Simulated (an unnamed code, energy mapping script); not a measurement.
# NaVS2: exchange couplings from total energies, part 3 of 3

How strongly do the moments of NaVS2 couple under PBE+U (3.2 eV)? The plan is to run several orders and fit a Heisenberg model.

PBE with U = 3.2 eV on V d, ortho-atomic projectors; plane waves, U on orthogonalised atomic orbitals unless named otherwise, collinear spin, no spin–orbit coupling.

So far. Step 9 (Run 6 (compensated +−; cell C, 8 atoms)): The run ends antiferromagnetic, 0.20 meV a magnetic atom below the parallel order of its cell. Step 10 (Parallel start in cell D (8 atoms)): The run ends ferromagnetic. For each magnetic atom its energy differs from the parallel run of the first cell by 0.01 meV, an error that one common reference would have brought in.

## (11) Compensated +− start in cell D (8 atoms)

This order reverses 4 of the 6 neighbours at 3.60 Å, 4 of the 6 neighbours at 6.23 Å and 2 of the 6 neighbours at 6.79 Å, counted for an average magnetic atom.

The input, input.yaml:

```yaml
crystal:
  lattice:
    - [-3.59860202, 0.0, 0.0]
    - [0.0, 6.232961536, 0.0]
    - [1.79930101, -1.038826923, -6.461054698]
  atoms:
    - { symbol: Na, position: [0.25, 0.75, 0.5] }
    - { symbol: Na, position: [0.75, 0.25, 0.5] }
    - { symbol: V, position: [0.0, 0.0, 0.0], spin: 2.0 }
    - { symbol: V, position: [0.5, 0.5, 0.0], spin: -2.0 }
    - { symbol: S, position: [0.603431695, 0.867810565, 0.20686339] }
    - { symbol: S, position: [0.103431695, 0.367810565, 0.20686339] }
    - { symbol: S, position: [0.896568305, 0.632189435, 0.79313661] }
    - { symbol: S, position: [0.396568305, 0.132189435, 0.79313661] }
magnetization:
  spin_polarized: true
kpoints:
  mp_grid: { grid: [7, 4, 7] }
hamiltonian:
  xc: pbe
  hubbard:
    sites:
      - { species: V, l: d, u_eff: 3.2 }
      - { site: 2, l: d, u_eff: 3.2, starting_ns: [{ spin: up, occupation_matrix: v2_major }, { spin: down, occupation_matrix: v2_minor }] }
      - { site: 3, l: d, u_eff: 3.2, starting_ns: [{ spin: up, occupation_matrix: v2_minor }, { spin: down, occupation_matrix: v2_major }] }
    projectors: ortho-atomic
    occupation_matrices:
      v2_major:
        matrix:
          - [0.105, 0.0, 0.0, 0.0, 0.0]
          - [0.0, 0.65, 0.0, 0.0, 0.306]
          - [0.0, 0.0, 0.65, 0.306, 0.0]
          - [0.0, 0.0, 0.306, 0.704, 0.0]
          - [0.0, 0.306, 0.0, 0.0, 0.704]
      v2_minor:
        matrix:
          - [0.067, 0.0, 0.0, 0.0, 0.0]
          - [0.0, 0.188, 0.0, 0.0, -0.095]
          - [0.0, 0.0, 0.188, -0.095, 0.0]
          - [0.0, 0.0, -0.095, 0.123, 0.0]
          - [0.0, -0.095, 0.0, 0.0, 0.123]
scf:
  occupations: { method: fermi_dirac, width: 0.05 }
output:
  eigenvalues: true
```

The run is started by

```
dft run input.yaml --threads 4 --pin off --max-ram 8192MiB --backend cpu --events-out ev --progress --plain --runs-dir out
```

Numbers of over 12 decimals in the logs are rounded to 6 here.

The program printed:

```text
[...]
Crystal: 8 atoms, lattice volume = 144.921 Å³
Basis set: ecut = 420 eV, 2815 PW (Γ)
Bands: 44, of which v1, the nominal top of the filled ones, is band 34 counted from 1 (33 counted from 0)
Symmetry: 4 space group operations
[...]
k-points: 60 of 196
[...]
Starting moments: Σ|m| = 4 μB on 2 of 8 sites
[...]
k-point 0 ↑: bands = [... 30 lower, 5.9990, 6.5834, 7.0710, 7.0813, 8.5339, 9.4564, 9.8151, 10.0213, ... 6 higher]
  k-point 1 ↑: bands = [... 30 lower, 6.0040, 6.3085, 7.0556, 7.0658, 8.5608, 9.4794, 9.8255, 10.0371, ... 6 higher]
  k-point 2 ↑: bands = [... 30 lower, 5.7162, 6.0146, 7.0210, 7.0311, 8.5815, 9.5038, 9.8484, 10.0761, ... 6 higher]
  k-point 59 ↓: bands = [... 30 lower, 5.5454, 5.5929, 6.0580, 6.3681, 8.5997, 9.5169, 10.0385, 10.1576, ... 6 higher]
Occupation matrices written to <dir>
[key lines of the parts left out:]
SCF converged after 22 iterations
Magnetization: 0.0000 μB (34.0000 up, 34.0000 down)
Free energy (F): -12409.919003 eV
Fermi energy:    7.801359 eV
```

It took 43 s on 4 threads of Arm Neoverse N1, shared host; peak memory 0.95 GiB; 2.8 min of CPU time.

The run ends antiferromagnetic, 3.78 meV a magnetic atom above the parallel order of its cell.

## (12) Parallel start in cell E (12 atoms)

A new cell needs its own zero of energy.

The input, input.yaml:

```yaml
crystal:
  lattice:
    - [1.79930101, -3.116480768, 0.0]
    - [-3.59860202, 0.0, 0.0]
    - [0.0, -1.0e-09, -19.383164094]
  atoms:
    - { symbol: Na, position: [0.666666667, 0.333333333, 0.166666667] }
    - { symbol: Na, position: [0.333333333, 0.666666667, 0.833333333] }
    - { symbol: Na, position: [0.0, 0.0, 0.5] }
    - { symbol: V, position: [0.666666667, 0.333333333, 0.666666667], spin: 2.0 }
    - { symbol: V, position: [0.333333333, 0.666666667, 0.333333333], spin: 2.0 }
    - { symbol: V, position: [0.0, 0.0, 0.0], spin: 2.0 }
    - { symbol: S, position: [0.666666667, 0.333333333, 0.402287797] }
    - { symbol: S, position: [0.333333333, 0.666666667, 0.068954463] }
    - { symbol: S, position: [0.0, 0.0, 0.73562113] }
    - { symbol: S, position: [0.666666667, 0.333333333, 0.931045537] }
    - { symbol: S, position: [0.333333333, 0.666666667, 0.597712203] }
    - { symbol: S, position: [0.0, 0.0, 0.26437887] }
magnetization:
  spin_polarized: true
kpoints:
  mp_grid: { grid: [8, 8, 2] }
hamiltonian:
  xc: pbe
  hubbard:
    sites:
      - { species: V, l: d, u_eff: 3.2 }
      - { site: 3, l: d, u_eff: 3.2, starting_ns: [{ spin: up, occupation_matrix: v2_major }, { spin: down, occupation_matrix: v2_minor }] }
      - { site: 4, l: d, u_eff: 3.2, starting_ns: [{ spin: up, occupation_matrix: v2_major }, { spin: down, occupation_matrix: v2_minor }] }
      - { site: 5, l: d, u_eff: 3.2, starting_ns: [{ spin: up, occupation_matrix: v2_major }, { spin: down, occupation_matrix: v2_minor }] }
    projectors: ortho-atomic
    occupation_matrices:
      v2_major:
        matrix:
          - [0.105, 0.0, 0.0, 0.0, 0.0]
          - [0.0, 0.65, 0.0, 0.0, 0.306]
          - [0.0, 0.0, 0.65, 0.306, 0.0]
          - [0.0, 0.0, 0.306, 0.704, 0.0]
          - [0.0, 0.306, 0.0, 0.0, 0.704]
      v2_minor:
        matrix:
          - [0.067, 0.0, 0.0, 0.0, 0.0]
          - [0.0, 0.188, 0.0, 0.0, -0.095]
          - [0.0, 0.0, 0.188, -0.095, 0.0]
          - [0.0, 0.0, -0.095, 0.123, 0.0]
          - [0.0, -0.095, 0.0, 0.0, 0.123]
scf:
  occupations: { method: fermi_dirac, width: 0.05 }
output:
  eigenvalues: true
```

The program printed:

```text
[...]
Crystal: 12 atoms, lattice volume = 217.382 Å³
Basis set: ecut = 420 eV, 4181 PW (Γ)
Bands: 66, of which v1, the nominal top of the filled ones, is band 51 counted from 1 (50 counted from 0)
Symmetry: 36 space group operations
[...]
k-points: 20 of 128
[...]
Starting moments: Σ|m| = 6 μB on 3 of 12 sites
[...]
k-point 0 ↑: bands = [... 47 lower, 6.6251, 7.0316, 7.0316, 7.0316, 7.0316, 7.0933, 7.0933, 8.5632, ... 11 higher]
  k-point 1 ↑: bands = [... 47 lower, 6.2475, 7.0112, 7.0112, 7.0726, 7.0726, 7.0726, 7.0726, 8.6576, ... 11 higher]
  k-point 2 ↑: bands = [... 47 lower, 6.4883, 6.5111, 6.5207, 6.7566, 7.0528, 7.0626, 7.1153, 8.6592, ... 11 higher]
  k-point 19 ↓: bands = [... 47 lower, 5.3492, 9.6410, 9.6410, 9.7024, 10.4652, 10.5633, 10.5633, 10.9883, ... 11 higher]
Occupation matrices written to <dir>
[key lines of the parts left out:]
SCF converged after 12 iterations
Magnetization: 6.0000 μB (54.0000 up, 48.0000 down)
Free energy (F): -18614.889989 eV
Fermi energy:    7.808979 eV
```

Run time: 18 s. Hardware: 4 threads; peak memory 1 GiB.

The run ends ferromagnetic. For each magnetic atom its energy differs from the parallel run of the first cell by -0.04 meV, an error that one common reference would have brought in.

## (13) Run 10 (uncompensated ++−; cell E, 12 atoms)

This order reverses 0 of the 6 neighbours at 3.60 Å, 0 of the 6 neighbours at 6.23 Å and 4 of the 6 neighbours at 6.79 Å, counted for an average magnetic atom.

input.yaml: that of step 12 with these lines changed.

```diff
@@ -11,3 +11,3 @@
     - { symbol: V, position: [0.333333333, 0.666666667, 0.333333333], spin: 2.0 }
-    - { symbol: V, position: [0.0, 0.0, 0.0], spin: 2.0 }
+    - { symbol: V, position: [0.0, 0.0, 0.0], spin: -2.0 }
     - { symbol: S, position: [0.666666667, 0.333333333, 0.402287797] }
@@ -29,3 +29,3 @@
       - { site: 4, l: d, u_eff: 3.2, starting_ns: [{ spin: up, occupation_matrix: v2_major }, { spin: down, occupation_matrix: v2_minor }] }
-      - { site: 5, l: d, u_eff: 3.2, starting_ns: [{ spin: up, occupation_matrix: v2_major }, { spin: down, occupation_matrix: v2_minor }] }
+      - { site: 5, l: d, u_eff: 3.2, starting_ns: [{ spin: up, occupation_matrix: v2_minor }, { spin: down, occupation_matrix: v2_major }] }
     projectors: ortho-atomic
```

The program printed:

```text
[...]
Crystal: 12 atoms, lattice volume = 217.382 Å³
Basis set: ecut = 420 eV, 4181 PW (Γ)
Bands: 66, of which v1, the nominal top of the filled ones, is band 51 counted from 1 (50 counted from 0)
Symmetry: 12 space group operations
[...]
k-points: 20 of 128
[...]
Starting moments: Σ|m| = 6 μB on 3 of 12 sites
[...]
k-point 0 ↑: bands = [... 47 lower, 7.0033, 7.0314, 7.0314, 7.0846, 7.0846, 8.6234, 8.7619, 9.7627, ... 11 higher]
  k-point 1 ↑: bands = [... 47 lower, 6.9935, 7.0534, 7.0534, 7.0724, 7.0724, 8.6565, 8.7450, 9.7664, ... 11 higher]
  k-point 2 ↑: bands = [... 47 lower, 6.5167, 6.7356, 6.7401, 7.0574, 7.0981, 8.7302, 8.8989, 9.7086, ... 11 higher]
  k-point 19 ↓: bands = [... 47 lower, 5.3418, 6.3943, 6.4692, 8.5302, 9.4695, 9.6524, 9.6804, 9.8867, ... 11 higher]
Occupation matrices written to <dir>
[key lines of the parts left out:]
SCF converged after 13 iterations
Magnetization: 2.0000 μB (52.0000 up, 50.0000 down)
Free energy (F): -18614.890390 eV
Fermi energy:    7.806886 eV
```

The job ended after 19 s (4 threads; peak memory 1 GiB).

The run ends ferrimagnetic, 0.13 meV a magnetic atom below the parallel order of its cell.

## (14) Mapping onto a Heisenberg model

Each energy difference is a sum of couplings weighted by the pairs that the order reverses. A few near shells are fitted to the differences by least squares. Energies are those extrapolated to zero occupation width, not the free energies F.

The orders that converged (zero: parallel moments in the same cell):

| order | atoms | energy (meV a magnetic atom) | moments (μB) | moments kept as typed | opposed neighbours at 3.60, 6.23, 6.79 Å |
| --- | --- | --- | --- | --- | --- |
| parallel in cell A | 8 | 0.00 | 1.82 | yes | 0, 0, 0 |
| compensated +− in cell A | 8 | 3.96 | 1.77 | yes | 4, 4, 4 |
| parallel in cell B | 12 | 0.00 | 1.82 | yes | 0, 0, 0 |
| uncompensated ++− in cell B | 12 | 2.36 | 1.76 to 1.79 | yes | 4, 0, 2.67 |
| parallel in cell C | 8 | 0.00 | 1.82 | yes | 0, 0, 0 |
| compensated +− in cell C | 8 | -0.20 | 1.82 | yes | 0, 0, 6 |
| parallel in cell D | 8 | 0.00 | 1.82 | yes | 0, 0, 0 |
| compensated +− in cell D | 8 | 3.78 | 1.77 | yes | 4, 4, 2 |
| parallel in cell E | 12 | 0.00 | 1.82 | yes | 0, 0, 0 |
| uncompensated ++− in cell E | 12 | -0.13 | 1.82 | yes | 0, 0, 4 |

Couplings from the energies, with E = −Σ J e·e over ordered pairs:

| pair | distance (Å) | neighbours | J (meV) |
| --- | --- | --- | --- |
| V–V | 3.60 | 6 | 0.306 |
| V–V | 6.23 | 6 | 0.190 |
| V–V | 6.79 | 6 | -0.00112 |
| V–V | 7.68 | 6 | -0.0155 |

These orders cannot tell some unfitted shells from fitted ones: the value at 3.60 Å holds J(3.60) + J(7.20), the value at 6.23 Å holds J(6.23) − J(7.20) and the value at 6.79 Å holds J(6.79) + 2 J(8.48); other unfitted shells add to the values wholly or in part. No temperature is drawn.

The script's first fit left out a shell that the energies need; these couplings were computed anew from the same energies.

## (15) Outcome

```json
{"lowest order tried": "compensated +− in cell C", "largest fitted value (a combination of shells), V–V at 3.60 Å": "0.306 meV"}
```

What this shows: Of the orders tried, NaVS2 prefers the order “compensated +− in cell C” under PBE+U (3.2 eV), with 0 of 6 neighbours at 3.60 Å, 0 of 6 neighbours at 6.23 Å and 6 of 6 neighbours at 6.79 Å opposed. The margin is only 0.20 meV a magnetic atom, within reach of the numerical errors of such runs. The next opposed order lies only 0.07 meV higher, so the two are not resolved. The largest fitted value is 0.31 meV, at 3.60 Å. It is a combination of shells that these orders cannot split, so neither its size nor its sign can be laid on that pair alone. The orders also reverse pairs at 7.20 and 8.48 Å, which are not fitted, so the fitted values hold their part too. The 5 differences hold only 4 independent equations for a pair model, so the fit of 4 couplings has none to spare and its small miss tests the pair form alone. In the fitted orders moments change by up to 3.3 % against the parallel run of the same cell, so their size stays put. With a near shell that the orders cannot separate, no temperature is given.

[Logs and program files are shortened in this print: banners, set-up blocks, solver, clock and traceback lines can be left out without a mark of their own.]

[Logs are printed without paths, hosts, clocks, repeated set-up lines and the standing remarks that a program may print on its own settings, such as how far it seeks lower states.]

[Hosts, paths, dates, database ids (printed as entryN), source tags and the programs' standing remarks are cut or masked in the printed files.]

[Where a cell is said to come from a database of computed structures, the database is the Materials Project.]
